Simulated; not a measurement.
**WSeS (2H monolayer): the gap up the ladder of methods**

What gap does each level of theory give for WSeS (2H monolayer), and in what time?

Main program and level: unnamed code; density functionals, hybrids and G0W0, plane waves, PAW.

**The experiments to reproduce.**

- Gap 1.84 eV: optical gap, neutral exciton emission from PL; photoluminescence; 300 K; monolayer (non-encapsulated monolayer on SiO2/Si) (“The Defects Genome of 2D Janus Transition Metal Dichalcogenides”, 2024, arxiv:2403.06165).

## 1. The starting structure

The cell holds 3 atoms: 1 W, 1 S and 1 Se. Its edges and angles: a = 3.185 Å, b = 3.185 Å, c = 29.700 Å, α = 90.0°, β = 90.0°, γ = 120.0°. Vacuum lies along c.

The structure was relaxed with LDA. The runs that relaxed it are not among those shown. Spin-orbit coupling is left out unless a step names it. The Coulomb interaction is cut off across the vacuum.

The logs state that the PAW files were generated under PBE.

## 2. LDA on the 9×9×1 mesh

Levels along a band path and on the mesh show where this functional puts the band edges.

This step: DFT, LDA, plane waves, PAW; PAW set soft_1.

Input file input.yaml:

```yaml
crystal:
  lattice:
    - [3.1853897132, 0.0, 0.0]
    - [-1.5926948566, 2.7586284126, 0.0]
    - [0.0, 0.0, 29.7]
  atoms:
    - { symbol: W, position: [0.3333333333, 0.6666666667, 0.5028869864] }
    - { symbol: S, position: [0.6666666667, 0.3333333333, 0.5543018552] }
    - { symbol: Se, position: [0.6666666667, 0.3333333333, 0.4456981448] }
  periodic: [true, true, false]
kpoints:
  mp_grid: { grid: [9, 9, 1] }
  band_path:
    path:
      - [0, 0, 0]
      - [0.5, 0, 0]
      - [0.3333333333333, 0.3333333333333, 0]
      - [0, 0, 0]
    npoints: 10
hamiltonian:
  xc: lda
  pseudopotentials: { kind: paw, paw: { folder: soft_1 }, xc_functional: pbe }
scf:
  occupations: { method: fermi_dirac, width: 0.02 }
  n_extra_bands: 5
output:
  eigenvalues: true
  forces: true
  stress: true
  write_density: true
  write_potential: true
  elf: true
  volumetric_format: npy
```

Command:

```
$ dft run input.yaml --threads 4 --pin off --max-ram 17510MiB --backend cpu --events-out ev --progress --plain --runs-dir out
```

Numbers of over 12 decimals in the logs are rounded to 6 here.

Log:

```text
scf.n_extra_bands = 5 over 18 filled bands (N_el = 36.0): the run solves 23 bands
Engine: dft, aarch64-unknown-linux-gnu
Pseudopotentials: kind: paw
Pseudopotential: W, paw, valence charge 14, recommended cutoff 420 eV (normal), soft_1/W.paw
Pseudopotential: S, paw, valence charge 6, recommended cutoff 420 eV (normal), soft_1/S.paw
Pseudopotential: Se, paw, valence charge 16, recommended cutoff 420 eV (normal), soft_1/Se.paw
Functional definition: SPW92
  exchange = slater_x
  correlation = pw_c
Crystal: 3 atoms, lattice volume = 260.983 Å³
Basis set: ecut = 420 eV, 5127 PW (Γ)
Bands: 23, of which v1, the nominal top of the filled ones, is band 18 counted from 1 (17 counted from 0)
Symmetry: 6 space group operations
Space group: P3m1 (ITA 156), of the structure as read, at distance tolerance 6.4e-5 Å
k-points: 12 of 81 (time reversal used)
Non-local potential: W, projectors of the file, l = 0: 3, l = 1: 2, l = 2: 2, l = 3: 1
Non-local potential: S, projectors of the file, l = 0: 2, l = 1: 2, l = 2: 1
Non-local potential: Se, projectors of the file, l = 0: 2, l = 1: 2, l = 2: 3, l = 3: 1
PAW form: soft (Blöchl's): semilocal exchange-correlation on the pseudo side does not see the compensation charge
PAW frozen core: W, regenerated for the run's functional, and the local potential with it (the file was generated under x = pbe(κ = 0.804, μ = 0.219515), c = pbe(β = 0.066725))
PAW frozen core: S, regenerated for the run's functional, and the local potential with it (the file was generated under x = pbe(κ = 0.804, μ = 0.219515), c = pbe(β = 0.066725))
PAW frozen core: Se, regenerated for the run's functional, and the local potential with it (the file was generated under x = pbe(κ = 0.804, μ = 0.219515), c = pbe(β = 0.066725))
PAW one-centre angular grid: W, 590 points (default); XC on 64 Gauss nodes
PAW one-centre angular grid: S, 110 points (default); XC on 64 Gauss nodes
PAW one-centre angular grid: Se, 590 points (default); XC on 64 Gauss nodes
Initial density: superposition of atomic densities (neutral atoms: chi_scale 0, normalization atom)
Initial wavefunctions: pseudopotential atomic-orbital guess
Functional: x = slater, c = lda
SCF iter   1: F=—  HF=-16386.099916 eV  |F-HF|=—  |Δ(HF+E_count)|=         —  Δρ=1.80e-2  dr2=1.57e0  ethr=3.10e-3  ⟨swp⟩=18.8  Hψ=2619  notcnv=0
preconditioner: auto → Resta (q_TF=auto, 1.961 Å⁻¹)  ε∞=2.1  [insulator: Δε(μ)=1.795 eV  Ē_g=9.514 eV  σ=0.020 eV  W_gap=1.00  n_scr=18 (ndim 8)  ℏωp=9.8 eV  f_vac=0.758  D(μ)=0.00/eV (n_scr^D=0)  ε∞_Penn≈2.1  vacuum switching on, ρ_ref=6.6e-3 e/Å³]
SCF iter   2: F=—  HF=-16385.785936 eV  |F-HF|=—  |Δ(HF+E_count)|=   3.14e-1  Δρ=1.01e-2  dr2=1.30e0  ethr=3.10e-3  ⟨swp⟩=4.2  Hψ=617  notcnv=0  defer=12
SCF iter   3: F=—  HF=-16385.772110 eV  |F-HF|=—  |Δ(HF+E_count)|=   1.38e-2  Δρ=7.42e-3  dr2=1.38e0  ethr=3.10e-3  ⟨swp⟩=4.5  Hψ=483  notcnv=0  defer=12
SCF iter   4: F=—  HF=-16385.639015 eV  |F-HF|=—  |Δ(HF+E_count)|=   1.33e-1  Δρ=2.43e-3  dr2=8.93e-3  ethr=3.10e-3  ⟨swp⟩=3.1  Hψ=449  notcnv=0  defer=12
SCF iter   5: F=—  HF=-16385.643359 eV  |F-HF|=—  |Δ(HF+E_count)|=   4.34e-3  Δρ=9.71e-4  dr2=6.74e-3  ethr=2.48e-5  ⟨swp⟩=4.1  Hψ=763  notcnv=0  defer=12
SCF iter   6: F=—  HF=-16385.641850 eV  |F-HF|=—  |Δ(HF+E_count)|=   1.51e-3  Δρ=2.70e-4  dr2=1.62e-4  ethr=1.87e-5  ⟨swp⟩=3.0  Hψ=513  notcnv=0  defer=12
SCF iter   7: F=—  HF=-16385.641897 eV  |F-HF|=—  |Δ(HF+E_count)|=   4.72e-5  Δρ=1.51e-4  dr2=1.32e-4  ethr=4.50e-7  ⟨swp⟩=3.6  Hψ=637  notcnv=0  defer=12
SCF iter   8: F=—  HF=-16385.641888 eV  |F-HF|=—  |Δ(HF+E_count)|=   9.24e-6  Δρ=8.43e-5  dr2=4.03e-5  ethr=3.68e-7  ⟨swp⟩=3.0  Hψ=449  notcnv=0  defer=12
SCF iter   9: F=—  HF=-16385.641772 eV  |F-HF|=—  |Δ(HF+E_count)|=   1.15e-4  Δρ=1.61e-5  dr2=1.82e-6  ethr=1.12e-7  ⟨swp⟩=3.7  Hψ=548  notcnv=0  defer=12
SCF iter  10: F=—  HF=-16385.641772 eV  |F-HF|=—  |Δ(HF+E_count)|=   1.84e-7  Δρ=5.26e-6  dr2=1.40e-7  ethr=5.07e-9  ⟨swp⟩=3.9  Hψ=612  notcnv=0  defer=12
SCF iter  11: F=-16385.641772 eV  HF=-16385.641772 eV  |F-HF|=1.16e-8  |Δ(HF+E_count)|=   4.71e-8  Δρ=1.63e-6  dr2=1.04e-8  ethr=2.78e-10  ⟨swp⟩=28.6  Hψ=2942  notcnv=0
SCF 1 converged in 11 iterations: F = -16385.641772 eV  dr2 = 1.04e-8
[...]
NSCF: frozen V_eff on 31 k-points
WARN: The output density's exchange-correlation potential varies sharply where the density is thin. Do not read a vacuum level from v_tot or v_xc, or from such a field of the output density. On a cell that repeats whose density bears no net charge and no dipole along the vacuum's axis use v_es (v_loc + v_h of the components); under efield.dipole_correction with no amplitude use v_es + v_field, which holds any externa [...]
SCF converged after 11 iterations
Free energy (F): -16385.641772 eV
Harris-Foulkes:  -16385.641772 eV  (|F-HF|=1.16e-8)
Internal energy: -16385.641772 eV  (E = F + TS)
E sigma→0 (E₀):  -16385.641772 eV
Fermi energy:    -4.739771 eV
--- Per-component energies (eV) ---
  E_band       = -1152.703499
  E_kinetic    = 643.190206
  E_local      = -82685.825857  (includes V_loc(G=0)·N_el)
  E_nonlocal   = -334.121502
  E_hartree    = 41001.381017
  E_xc         = -440.288488
  E_vxc        = -406.929422  (∫ρ·V_xc dr)
  E_paw        = -10947.183434  (= ΣΔE_a)
  E_vpaw       = -371.760922  (= ΣTr[D̂ρ^β])
  E_aug_tail   = -0.000210  (compensation charges beyond the density's cutoff)
  E_ewald      = 36374.552689
  E_core_change = 2.653807  (= ΣΔE_core)
  E_smearing   = -0.000000  (= −TS)
  E_closure    = -0.000000  (closes the sum)
  Σ components = -16385.641772   (vs F -16385.641772, Δ=0.00e0)
--- Forces (eV/Å), atoms counted from 1 ---
  atom   1  W      0.00000000    -0.00000000    -0.00264240
  atom   2  S      0.00000000     0.00000000     0.00055751
  atom   3  Se     0.00000000     0.00000000     0.00213313
  max |Σ_I F_I| component: 4.82e-5 eV/Å
--- 2D stress c σ (N/m, compression-positive) ---
        0.009559       0.000000       0.000000
        0.000000       0.009559       0.000000
        0.000000       0.000000       0.000000
  P = ½ c Tr σ = 0.0096 N/m
--- Band table (eV; the first three rows and the last of 12) ---
  k-point 0: bands = [... 14 lower, -7.9937, -6.8862, -6.8862, -5.8352, -2.5571, -2.5571, -2.2761, -2.2761, ... 1 higher]
  k-point 1: bands = [... 14 lower, -8.2196, -7.1516, -6.9212, -5.8988, -3.0047, -2.7568, -2.5479, -2.1647, ... 1 higher]
  k-point 2: bands = [... 14 lower, -8.1695, -7.3097, -7.2573, -6.3595, -3.5880, -2.9328, -2.5960, -1.5258, ... 1 higher]
  k-point 11: bands = [... 14 lower, -9.4508, -8.9899, -8.0071, -5.6727, -3.7898, -2.5733, -1.6809, -0.0881, ... 1 higher]
```

It took 4.4 s on 4 threads of Arm Neoverse V2, shared host; peak memory 0.52 GiB.

Reading the cycles: dr2 is the Hartree energy of the density residual (eV), the measure of convergence; HF is the Harris–Foulkes estimate of the energy, which meets the free energy F at convergence.

Numbers from this step:

```yaml
filled_bands: 18
gap: 1.830 eV
valence_top_at: K
conduction_bottom_at: k = (0.167, 0.167, 0.000)
least_direct_gap: 1.883 eV
cell_height: 29.7 Å
thickness_between_outer_atoms: 3.226 Å
ionisation_potential_top_face: 6.026 eV
electron_affinity_top_face: 4.196 eV
```

Over mesh and path the gap is 1.830 eV, from k = (0.333, 0.333, 0.000) to k = (0.167, 0.167, 0.000). The least direct gap found is 1.883 eV, at k = (0.333, 0.333, 0.000). On the 9×9×1 mesh alone the same run gives 1.883 eV, so that mesh misses an edge of LDA: 1.883 − 1.830 = +0.053 eV. The program's warnings for this run: xc potential rough in thin density.

## 3. LDA+SOC on the 9×9×1 mesh

This run has two-component orbitals with spin-orbit coupling.

This step: DFT, LDA with spin-orbit coupling, plane waves, PAW; PAW set soft_1.

input.yaml, the sections that differ from step 2:

```yaml
kpoints:
  mp_grid: { grid: [9, 9, 1] }
  band_path:
    path:
      - [0.0, 0.0, 0.0]
      - [0.5, 0.0, 0.0]
      - [0.3333333333, 0.3333333333, 0.0]
      - [0.1666666667, 0.1666666667, 0.0]
    npoints: 1
hamiltonian:
  xc: lda
  pseudopotentials: { kind: paw_fr, paw: { folder: soft_1 }, xc_functional: pbe }
scf:
  occupations: { method: fixed }
  n_extra_bands: 10
magnetization:
  noncollinear: true
  spin_orbit: true
# crystal, output: as in step 2
```

Log:

```text
[...]
non-collinear run that drives no moment, with spin-orbit: no starting moment large enough to seed its density (crystal.atoms[].spin), no starting occupations that ask for one, no magnetisation constraint and no magnetic field, so the semilocal B_xc is pinned to zero
Crystal: 3 atoms, lattice volume = 260.983 Å³
Basis set: ecut = 420 eV, 5127 PW (Γ)
Bands: 46, of which v1, the nominal top of the filled ones, is band 36 counted from 1 (35 counted from 0)
Symmetry: 6 space group operations + 6 with time reversal
[...]
k-points: 12 of 81 (time reversal used)
Projection manifold: j_resolved (fully-relativistic pseudo-atomic orbitals)
[...]
--- Forces (eV/Å), atoms counted from 1 ---
  atom   1  W     -0.00000000    -0.00000000     0.00511010
  atom   2  S     -0.00000000     0.00000000     0.00234969
  atom   3  Se     0.00000000     0.00000000    -0.00744791
  max |Σ_I F_I| component: 1.19e-5 eV/Å
--- 2D stress c σ (N/m, compression-positive) ---
       -0.010042       0.000000       0.000000
        0.000000      -0.010042       0.000000
        0.000000       0.000000       0.000000
  P = ½ c Tr σ = -0.0100 N/m
--- Band table (eV; the first three rows and the last of 12) ---
  k-point 0: bands = [... 32 lower, -6.7480, -6.7480, -5.7823, -5.7823, -2.6501, -2.6501, -2.5287, -2.5287, ... 6 higher]
  k-point 1: bands = [... 32 lower, -6.9051, -6.8158, -5.8904, -5.8339, -3.0527, -3.0111, -2.7972, -2.6930, ... 6 higher]
  k-point 2: bands = [... 32 lower, -7.1492, -7.1341, -6.3467, -6.3125, -3.6714, -3.5147, -2.9575, -2.9149, ... 6 higher]
  k-point 11: bands = [... 32 lower, -8.0485, -7.9781, -5.8749, -5.4439, -3.8296, -3.7908, -2.5672, -2.5376, ... 6 higher]
  ° read free of the cell's end (the report's vacuum.weakly_bound_levels)
[key lines of the parts left out:]
SCF converged after 10 iterations
Magnetization: |M| = 0.0000 μB,  M = (+0.0000, +0.0000, +0.0000) μB
Free energy (F): -16409.439773 eV
Fermi energy:    -5.443867 eV
```

Run time: 17 s. Hardware: 4 threads; peak memory 1.3 GiB.

Numbers from this step:

| Item | Value |
| --- | --- |
| gap | 1.507 eV |
| valence top at | K |
| conduction bottom at | k = (0.167, 0.167, 0.000) |
| least direct gap | 1.614 eV |
| cell height | 29.7 Å |
| thickness between outer atoms | 3.226 Å |
| ionisation potential (top face) | 5.799 eV |
| electron affinity (top face) | 4.292 eV |

Over mesh and listed points the gap is 1.507 eV, from k = (0.333, 0.333, 0.000) to k = (0.167, 0.167, 0.000). The least direct gap found is 1.614 eV, at k = (0.333, 0.333, 0.000). On the 9×9×1 mesh alone the same run gives 1.583 eV, so that mesh misses an edge of LDA+SOC: 1.583 − 1.507 = +0.076 eV. LDA+SOC against LDA: 1.507 − 1.830 = −0.323 eV, with the same mesh, set of files (read in its fully relativistic form for the spin-orbit run) and cutoff, and both edges at the same k points. The spin-orbit run sees mesh and listed points alone, so its gap is an upper bound: the coupling can move an edge off these points, the more so as this crystal has no centre of inversion, and the change over the zone, its sign included where it is small, is not known. The program's warnings for this run: xc potential rough in thin density.

## 4. HSE06 on the 6×6×1 mesh

HSE06 mixes in a quarter of exact exchange at short range.

This step: DFT, HSE06, plane waves, PAW; PAW set soft_1.

Edit input.yaml of step 3 so:

```diff
@@ -11,3 +11,3 @@
 kpoints:
-  mp_grid: { grid: [9, 9, 1] }
+  mp_grid: { grid: [6, 6, 1] }
   band_path:
@@ -20,14 +20,9 @@
 hamiltonian:
-  xc: lda
-  pseudopotentials: { kind: paw_fr, paw: { folder: soft_1 }, xc_functional: pbe }
+  xc: hse06
+  pseudopotentials: { kind: paw, paw: { folder: soft_1 } }
 scf:
   occupations: { method: fixed }
-  n_extra_bands: 10
-magnetization:
-  noncollinear: true
-  spin_orbit: true
+  n_extra_bands: 5
 output:
   eigenvalues: true
-  forces: true
-  stress: true
   write_density: true
```

Log:

```text
[...]
davidson cushion auto → on  (no smearing: the cushion is to keep the highest requested band from converging to the state above it; pin scf.eigensolver.cushion to override)
Crystal: 3 atoms, lattice volume = 260.983 Å³
Basis set: ecut = 420 eV, 5127 PW (Γ)
Bands: 23, of which v1, the nominal top of the filled ones, is band 18 counted from 1 (17 counted from 0)
Symmetry: 6 space group operations
[...]
k-points: 7 of 36 (time reversal used)
[...]
k-point 0: bands = [... 14 lower, -8.5109, -7.1959, -7.1959, -6.0016, -1.9774, -1.9774, -1.7059, -1.7059, ... 1 higher]
  k-point 1: bands = [... 14 lower, -8.6511, -7.7037, -7.4768, -6.3006, -2.8911, -2.2286, -2.1478, -1.1781, ... 1 higher]
  k-point 2: bands = [... 14 lower, -9.1581, -8.1683, -7.2759, -7.2020, -2.8005, -2.5295, -1.3240, -0.2959, ... 1 higher]
  k-point 6: bands = [... 14 lower, -10.2010, -9.6398, -8.5971, -5.7955, -3.3877, -1.9269, -0.9987, 0.8356, ... 1 higher]
  the weakly bound empty levels are not read free of the cell's end (exact_exchange)
[key lines of the parts left out:]
Free energy (F): -16762.041285 eV
Fermi energy:    -5.795467 eV
```

Elapsed: 45 s, on 4 threads; peak memory 3.3 GiB; 2.7 min of CPU time.

This step gave:

```
gap                             : 2.408 eV
valence top at                  : K
conduction bottom at            : K
least direct gap                : 2.408 eV
ionisation potential (top face) : 6.171 eV
electron affinity (top face)    : 3.763 eV
exact-exchange fraction         : 0.25
```

Over mesh and listed points the gap is 2.408 eV, direct, at k = (0.333, 0.333, 0.000). HSE06 against LDA: 2.408 − 1.830 = +0.578 eV. The runs also differ in mesh (9×9×1 and 6×6×1), and the conduction bottom lies at another k point, so how much of this comes from the functional alone is not known. The program's warnings for this run: xc potential rough in thin density.

(Part 1 of 2 ends here.)

[Paths, hosts, dates, memory and timing lines, banners, echoed tables and standing remarks are left out of the program output.]

[Logs are printed without paths, hosts, clocks, repeated set-up lines and the standing remarks that a program may print on its own settings, such as how far it seeks lower states.]

[Runs of the session that timed out or met a known fault of the program may be left out.]

[Cells called generated may have been cut or substituted from an entry of the Crystallography Open Database or the Materials Project.]

[Hosts, paths, dates, database ids (printed as entryN), source tags and the programs' standing remarks are cut or masked in the printed files.]
